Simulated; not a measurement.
# V_Cs in CsH (Fm-3m), charge 0, part 2 of 3

Aim: the structure, spin and electronic states of V_Cs in CsH (Fm-3m) with charge 0. The model is a cell of 128 host atoms with 1 Cs taken out.

Plane-wave PAW DFT, PBEsol; relaxation and single points of a defect supercell.

So far. Step 2 (The atoms on their starting sites, PBEsol): The largest moments in the atoms' spheres: H76 0.06, H54 0.06, H52 0.06, H46 0.06, H84 0.06, H78 0.06 μB.

## (4) Levels and charges at this geometry

Level of this step: plane-wave PAW DFT, PBEsol; single point of a supercell.

The energy is taken again at one point at (¼, ¼, ¼), on the same structure. This run also reports how far each state near the gap is spread, and the spin density at the nuclei.

The sampling is now one point at (¼, ¼, ¼).

File q0_M1.quarter/input.yaml:

```yaml
crystal:
  checkpoint: "../q0_M1.relax.run"
  host: checkpoint
basis:
  ecutwfc: 420
  xc_grid: 2
hamiltonian:
  xc: pbesol
kpoints:
  mp_grid: { grid: [1, 1, 1], shift: [0.25, 0.25, 0.25] }
magnetization:
  spin_polarized: true
  initial_magnetization: 1
  spin_locking: { lock_magnetization: hard }
scf:
  occupations: { method: fixed }
  max_iter: 100
output:
  forces: true
  charged_corrections:
    epsilon: 3.3
    static_epsilon: 9.67
    defect_position: [0.5, 0.5, 0.5]
  eigenvalues: true
  eigenstates: { localisation: true }
  populations: true
  efg: {}
  write_density: true
  write_potential: true
  volumetric_format: npy
checkpoint:
  read: "../q0_M1.relax.run"
  write: "../q0_M1.quarter.run"
  compress: false
  write_wavefunctions: false
  write_every: 100000
```

On the command line:

```sh
dft run input.yaml --threads 8 --pin off --max-ram 14131MiB --backend cpu --events-out ev --progress --plain --runs-dir out
```

Numbers of over 12 decimals in the logs are rounded to 6 here.

Log:

```text
[...]
crystal.checkpoint: the structure is that of <dir>, a `relax` run, at its step 4: its result, under pbesol at a charge of 0 e; 127 atoms read, 0 with a starting moment; crystal.structure_sha256 for this input is
Cs: output.efg is read without spin–orbit coupling, which moves field gradients at and beside such atoms by some per cent and up to a factor of two; PAW files take it under magnetization.noncollinear and magnetization.spin_orbit
[...]
Crystal: 127 atoms, lattice volume = 3905.370 Å³
Basis set: ecut = 420 eV, 76393 PW (Γ), exchange–correlation on 240×240×240 points (8 copies of the dense FFT grid, shifted against one another)
Bands: 443, of which v1, the nominal top of the filled ones, is band 316 counted from 1 (315 counted from 0)
Symmetry: 1 space group operations
[...]
k-points: 1
[...]
atom 114  Cs V_zz =    -1.815704   η = 0.3909   by run symmetry: allowed
[...]
--- Band table (eV) ---
[...]
--- Löwdin populations: 127 sites ---
  site symbol       q [e]    m [muB]
     0     Cs      8.3220    -0.0004
     1      H      1.5982    -0.0002
[...]
45      H      1.5883     0.0322
[...]
51      H      1.5883     0.0322
  [... 1 atom left out ...]
    53      H      1.5883     0.0322
[...]
75      H      1.5883     0.0321
  [... 1 atom left out ...]
    77      H      1.5883     0.0321
    78     Cs      8.3026     0.0003
[...]
83      H      1.5884     0.0321
  [... 5 atoms left out ...]
    89     Cs      8.3034    -0.0005
  [... 17 atoms left out ...]
   107     Cs      8.3035    -0.0005
  [... 5 atoms left out ...]
   113     Cs      8.3026     0.0003
  [... 13 atoms left out ...]
  spilling = 0.008573 (of n_electrons = 631.000000)
[key lines of the parts left out:]
SCF converged after 21 iterations
Magnetization: 1.0000 μB (316.0000 up, 315.0000 down)
Free energy (F): -352926.839818 eV
Fermi energy:    3.543807 (↑ 3.529030, ↓ 3.543807) eV
```

Run time: 8.1 min. Hardware: 8 threads of Arm Neoverse N1, shared host; peak memory 9.5 GiB.

Under PBEsol at one point at (¼, ¼, ¼) the largest force component on this structure is 0.01 eV/Å.

From eigenstates.tsv, first k-point; energies on the run's zero. The participation number counts the atoms that a state is spread over, of 127; bands count from 0.

```
spin  band  energy (eV)  occupation  participation  largest share on  share
down   309        3.159        1.00           38.7               H54   0.06
down   310        3.266        1.00           11.1               H52   0.16
down   311        3.266        1.00           11.1               H46   0.19
down   312        3.508        1.00           75.9               H44   0.02
down   313        3.537        1.00           47.3               H44   0.03
down   314        3.544        1.00           59.3               H52   0.03
down   315        3.544        0.00           59.3               H46   0.03
down   316        5.780        0.00          123.0                H6   0.01
down   317        5.781        0.00          123.0                H6   0.01
down   318        5.791        0.00          125.3             Cs104   0.01
down   319        5.814        0.00          121.4              Cs43   0.01
  up   310        3.205        1.00           12.6               H76   0.16
  up   311        3.205        1.00           12.6               H46   0.17
  up   312        3.466        1.00           67.2               H76   0.02
  up   313        3.493        1.00           59.7               H54   0.03
  up   314        3.493        1.00           59.6               H52   0.03
  up   315        3.529        1.00           23.2               H44   0.05
  up   316        5.779        0.00          123.0                H6   0.01
  up   317        5.780        0.00          123.0                H6   0.01
  up   318        5.789        0.00          125.3             Cs104   0.01
  up   319        5.811        0.00          121.6              Cs43   0.01
  up   320        6.415        0.00          121.8                H2   0.01
```

Under PBEsol at one point at (¼, ¼, ¼), the highest filled state is spin down, spread over 59 of 127 atoms, and the lowest empty one, 0.00 eV above it, is spin down, spread over 59 of 127 atoms.

Valence electrons by atom (Löwdin), nearest atoms first, with the excess over far atoms of the same element, which can also hold differences between inequivalent host sites (the log counts sites from 0):

```
 atom  distance from the centre (Å)  electrons  excess
  H54                          3.40      1.588  -0.004
  H78                          3.40      1.588  -0.003
  H76                          3.40      1.588  -0.004
  H46                          3.40      1.588  -0.004
  H84                          3.40      1.588  -0.003
  H52                          3.40      1.588  -0.003
 Cs90                          4.29      8.303  -0.013
Cs114                          4.29      8.303  -0.013
```

The largest moments in the atoms' spheres: H46 0.03, H54 0.03, H52 0.03, H76 0.03, H78 0.03, H84 0.03 μB.

Isotropic hyperfine couplings from the contact spin densities (Fermi contact term with core polarisation, no dipolar part), the largest:

```
atom  isotope  distance from the centre (Å)  contact spin density (e/Å³)  A (MHz)
 H46       1H                          3.40                       0.0613     40.6
 H54       1H                          3.40                       0.0612     40.5
 H52       1H                          3.40                       0.0611     40.5
 H76       1H                          3.40                       0.0611     40.5
 H84       1H                          3.40                       0.0611     40.4
 H78       1H                          3.40                       0.0610     40.4
  H8       1H                          9.42                       0.0457     30.3
H121       1H                          9.42                       0.0457     30.3
 H26       1H                          9.42                       0.0457     30.3
 H32       1H                          9.42                       0.0457     30.3
```

Spin density in the ac plane at fractional y = 0.500, through the centre, with atoms of Cs within 0.45 Å of it.

Ten even steps from '0' (-0.86 × 1e-4 e/Å³) to '9' (8.82 × 1e-4 e/Å³), each cell a mean:
```
14510000012222100000001441000001212210000000
13210011101122100000001221001100012110000000
00000011100000000000000000001110000000000000
00011100000000000000000001100000000000000000
11011100133210000011111000100135311000001111
02100000253111000012311210000035201100000120
12320000122135200000121342000011114410000011
11110000001135310000012221000000013310000000
00000000000000000000000000000000000000000000
00010000110000000000000000000011000000000110
10000000123210000000000000000013210000001453
01100000121022100000000000000122012100001341
14410000012233200000000000000012223210000000
12210011000232100000000001111100123210000000
00000011000000000000000011111100000000000000
00011000000000000000000011100011000000000000
11001000353110000012222100100289520000001111
12100000252011000012300320000156101100001220
12310000111144200000111342000011025410000011
11110000000123100000001111000000012210000000
00000000000000000000000000000000000000000000
00000000010000000000100000000011000000000110
10000000111100000014541000000012210000001464
00100000110011000013410010000012002100001352
```
Columns run along a (17.7 Å), rows up along c (17.7 Å). Atoms in or near the plane, at fractional coordinates: Cs at (0.00, 0.00), Cs at (0.00, 0.25), Cs at (0.00, 0.50), Cs at (0.00, 0.75), Cs at (0.25, 0.00), Cs at (0.25, 0.25), Cs at (0.26, 0.50), Cs at (0.26, 0.74), Cs at (0.50, 0.00), Cs at (0.50, 0.26), Cs at (0.50, 0.74), Cs at (0.75, 0.00), Cs at (0.74, 0.26), Cs at (0.74, 0.50) and more.

Electrostatic potential energy in the ac plane at fractional y = 0.500, through the centre, with atoms of Cs within 0.45 Å of it. With pseudopotentials it is smooth inside the atoms' cores, unlike the true potential.

Ten even steps from '0' (-22 eV) to '9' (8 eV), each cell a mean:
```
00058999730000589997300005899973000058999730
43468999986433689999874346899998753468999987
98899999999988899999999889999999999899999999
99999999888999999998889999999888899999998888
36899998532468999874235799998731236899987411
00379998400003799972000148999720100489997300
00058999730000389986200005899973000058999730
43468999986422589999863236899998643468999987
98889999999988899999999888999999998899999999
99999998888899999999999999999888899999998888
36899998511358999999999999998621247999987311
00389998400102799999999999998610101589997201
00058999841000379999999999999862000168999730
43468999997533589999999999999998643478999987
98899999999998899999999999999999998899999999
99999998888899999987788999999877889999998888
36899987311368999873012589998620136899987311
00489997301103799973011027998710100489997201
00058999730000589997410005899973000168999730
43468999987534689999976457899998754578999987
98899999999998999999999999999999999999999999
99999998888999999988889999999888889999998888
36899987412368999873123689998731136899987311
00389997200003799972010037999720100379997201
```
Columns run along a (17.7 Å; values clipped at the 3rd and 97th percentile), rows up along c (17.7 Å). Atoms in or near the plane, at fractional coordinates: Cs at (0.00, 0.00), Cs at (0.00, 0.25), Cs at (0.00, 0.50), Cs at (0.00, 0.75), Cs at (0.25, 0.00), Cs at (0.25, 0.25), Cs at (0.26, 0.50), Cs at (0.26, 0.74), Cs at (0.50, 0.00), Cs at (0.50, 0.26), Cs at (0.50, 0.74), Cs at (0.75, 0.00), Cs at (0.74, 0.26), Cs at (0.74, 0.50) and more.

Valence density in the ac plane at fractional y = 0.500, through the centre, with atoms of Cs within 0.45 Å of it. It is the smooth field of the valence electrons, not physical close to the nuclei.

Ten even steps from '0' (0.0 e/Å³) to '9' (1.1 e/Å³), each cell a mean:
```
68941000268689410002686894100026868941000168
45520000002465210000024552100000245420000002
00000000000000000000000000000000000000000000
00000000000000000000000000000011000000000110
52000001366520000014664100000257752000001577
58510001597586100026966841000169558510001695
68941000158569510002775893000026868930000168
45521000002576410000136763100000245520000002
00000000000001000000000000000000000000000000
00000000111000000000000000000011000000000110
52000001477631000000000000000268752000002577
58510001496487200000000000000288468410001695
68941000148679510000000000000037769820000268
45520000001455310000000000000001355420000002
00000000000000000000000000000000000000000000
00000000111000000001110000000111100000000111
52000002577520000026887310000378862000002587
58510001695485100015944862000278358410001694
68930000158689410001587994100026879720000268
45420000002455210000013442000000234310000002
00000000000000000000000000000000000000000000
00000000110000000001110000000011100000000111
52000002577520000025775200000258752000002577
58510001695585100016955851000169558510001695
```
Columns run along a (17.7 Å), rows up along c (17.7 Å). Atoms in or near the plane, at fractional coordinates: Cs at (0.00, 0.00), Cs at (0.00, 0.25), Cs at (0.00, 0.50), Cs at (0.00, 0.75), Cs at (0.25, 0.00), Cs at (0.25, 0.25), Cs at (0.26, 0.50), Cs at (0.26, 0.74), Cs at (0.50, 0.00), Cs at (0.50, 0.26), Cs at (0.50, 0.74), Cs at (0.75, 0.00), Cs at (0.74, 0.26), Cs at (0.74, 0.50) and more.

## (5) Single point

The relaxed structure is kept and the sampling changed to a 2×2×2 shifted mesh.

The sampling is now a 2×2×2 shifted mesh.

File q0_M1.mesh/input.yaml:

```yaml
crystal:
  checkpoint: "../q0_M1.relax.run"
  host: checkpoint
basis:
  ecutwfc: 420
  xc_grid: 2
hamiltonian:
  xc: pbesol
kpoints:
  mp_grid: { grid: [2, 2, 2], shift: [0.5, 0.5, 0.5] }
magnetization:
  spin_polarized: true
  initial_magnetization: 1
  spin_locking: { lock_magnetization: hard }
scf:
  occupations: { method: fixed }
  max_iter: 100
output:
  forces: true
  charged_corrections:
    epsilon: 3.3
    static_epsilon: 9.67
    defect_position: [0.5, 0.5, 0.5]
  eigenvalues: true
checkpoint:
  read: "../q0_M1.relax.run"
  write: "../q0_M1.mesh.run"
  compress: false
  write_wavefunctions: false
  write_every: 100000
```

Log:

```text
[...]
Crystal: 127 atoms, lattice volume = 3905.370 Å³
Basis set: ecut = 420 eV, 76393 PW (Γ), exchange–correlation on 240×240×240 points (8 copies of the dense FFT grid, shifted against one another)
Bands: 443, of which v1, the nominal top of the filled ones, is band 316 counted from 1 (315 counted from 0)
Symmetry: 1 space group operations
[...]
k-points: 4 of 8 (time reversal used)
[...]
SCF iter  21: F=-352926.786369 eV  HF=-352926.786369 eV  |F-HF|=1.75e-10  |Δ(HF+E_count)|=  5.82e-11  Δρ=6.18e-8 (↑1.01e-8 ↓6.18e-8)  dr2=4.14e-10  dr2_m=3.43e-11  M=1.000 μB ∫|m|=1.060 μB  ethr=1.70e-12  ⟨swp⟩=2.0  Hψ=4940  notcnv=0
[...]
SCF 1 converged in 21 iterations: F = -352926.786369 eV  dr2 = 4.14e-10
[...]
SCF converged after 21 iterations
[...]
Magnetization: 1.0000 μB (316.0000 up, 315.0000 down)
[...]
atom   2  H     -0.00093338    -0.00094098    -0.00060502
  [... 43 atoms left out ...]
  atom  46  H      0.00001698    -0.00115822     0.00487733
  [... 5 atoms left out ...]
  atom  52  H     -0.00077998     0.00644411    -0.00098066
  [... 1 atom left out ...]
  atom  54  H     -0.00457314     0.00114058     0.00068677
  [... 21 atoms left out ...]
  atom  76  H      0.00545943     0.00082326    -0.00101564
  [... 1 atom left out ...]
  atom  78  H      0.00055251    -0.00480609     0.00032645
  atom  79  Cs     0.00017106     0.00854760    -0.00897132
  [... 4 atoms left out ...]
  atom  84  H      0.00085895     0.00011374    -0.00669851
  [... 5 atoms left out ...]
  atom  90  Cs    -0.00010122    -0.00786859     0.00826186
  [... 17 atoms left out ...]
  atom 108  Cs    -0.00779046     0.00792494    -0.00000215
  [... 5 atoms left out ...]
  atom 114  Cs    -0.00851967     0.00031589     0.00826974
  [... 13 atoms left out ...]
  max |Σ_I F_I| component: 7.43e-6 eV/Å
--- Band table (eV; the first three rows and the last of 8) ---
[...]
[... further k-points left out ...]
[key lines of the parts left out:]
Free energy (F): -352926.786369 eV
Fermi energy:    3.542200 (↑ 3.519816, ↓ 3.542200) eV
```

Run time: 51 min. Hardware: 8 threads; peak memory 13 GiB; 6.4 h of CPU time.

Under PBEsol at a 2×2×2 shifted mesh the largest force component on this structure is 0.01 eV/Å.

The largest moments in the atoms' spheres: H46 0.03, H54 0.03, H52 0.03, H76 0.03, H84 0.03, H78 0.03 μB.

(Continued in part 3 of 3.)

[Logs are printed without paths, hosts, clocks, repeated set-up lines and the standing remarks that a program may print on its own settings, such as how far it seeks lower states.]

[Hosts, paths, dates, database ids (printed as entryN), source tags and the programs' standing remarks are cut or masked in the printed files.]

[A defect's name tells the site on which it was built; relaxed atoms can leave that site.]

[For some hosts the program warned that the k-mesh of the response run may be too coarse for force constants and the static dielectric constant; such warnings are not shown here.]
